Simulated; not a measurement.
Consider GdCo2Si2, space group I4/mmm.

```xyz
10
Lattice="-1.9353 1.9353 4.8835 3.8706 -3.8706 9.7671 1.9353 1.9353 -4.8835" Properties=species:S:1:pos:R:3 pbc="T T T"
Gd    0.0000    0.0000    0.0000
Gd    1.9353   -1.9353    4.8835
Co    1.9353    0.0000    2.4418
Co    3.8706   -1.9353    7.3253
Co    0.0000    1.9353    2.4418
Co    1.9353    0.0000    7.3253
Si    0.0000    0.0000    3.6091
Si    1.9353   -1.9353    8.4926
Si    0.0000    0.0000    6.1580
Si    1.9353   -1.9353   11.0415
```

Level of theory: PBEsol with U = 6 eV on Gd f; plane-wave spin-polarised DFT, collinear, default PAW files, self-consistent single point. Settings: cutoff 420 eV, 14×7×14 k-mesh, Fermi-Dirac occupations, smearing width 0.05 eV, search for lower states off, initial order antiferro q=(0,1/2,0) +-+--+, supercell matrix ([1, 0, 0], [0, 2, 0], [0, 0, 1]), start orbitals atoms, starting moments 7 -7 2 -2 -2 2 0 0 0 0 μB. Functional: PBEsol with U = 6 eV on Gd f. The cell is a computed entry of a database, at its computed volume; whether it is the phase that this substance takes at low temperature was not checked, so the results belong to this structure alone. The program's own search for lower states was off in the run that this rests on. The 4f shell is half filled, so it carries no orbital moment to first order.

**Question.** Give the site moment at this level of theory.

By Hund's rule a half-filled 4f shell holds seven parallel spins, so Gd carries about 7 μB. Opposed moments of equal size cancel, so the cell has no net moment. Symmetry leaves 3 kinds of site among the 10 atoms, and equivalent atoms carry values of equal size. Of the site moment by atom, the largest in size is 7.06 μB, on Gd1.

Site moment by atom:

| atom | site moment (μB) |
| --- | --- |
| Gd1 | 7.06 |
| Gd2 | -7.06 |
| Co3 | 0.01 |
| Co4 | -0.01 |
| Co5 | -0.01 |
| Co6 | 0.01 |
| Si7 | 0.00 |
| Si8 | 0.00 |
| Si9 | 0.00 |
| Si10 | 0.00 |

The run (SCF, PBEsol+U, spin-polarised, GdCo2Si2, 10 atoms, k-mesh 14×7×14, cutoff 420 eV) took 69 s on 8 threads of Arm Neoverse V2, shared host.

[Logs and program files are shortened in this print: banners, set-up blocks, solver, clock and traceback lines can be left out without a mark of their own.]

[Logs are printed without paths, hosts, clocks, repeated set-up lines and the standing remarks that a program may print on its own settings, such as how far it seeks lower states.]

[Hosts, paths, dates, database ids (printed as entryN), source tags and the programs' standing remarks are cut or masked in the printed files.]

[Where a cell is said to come from a database of computed structures, the database is the Materials Project.]
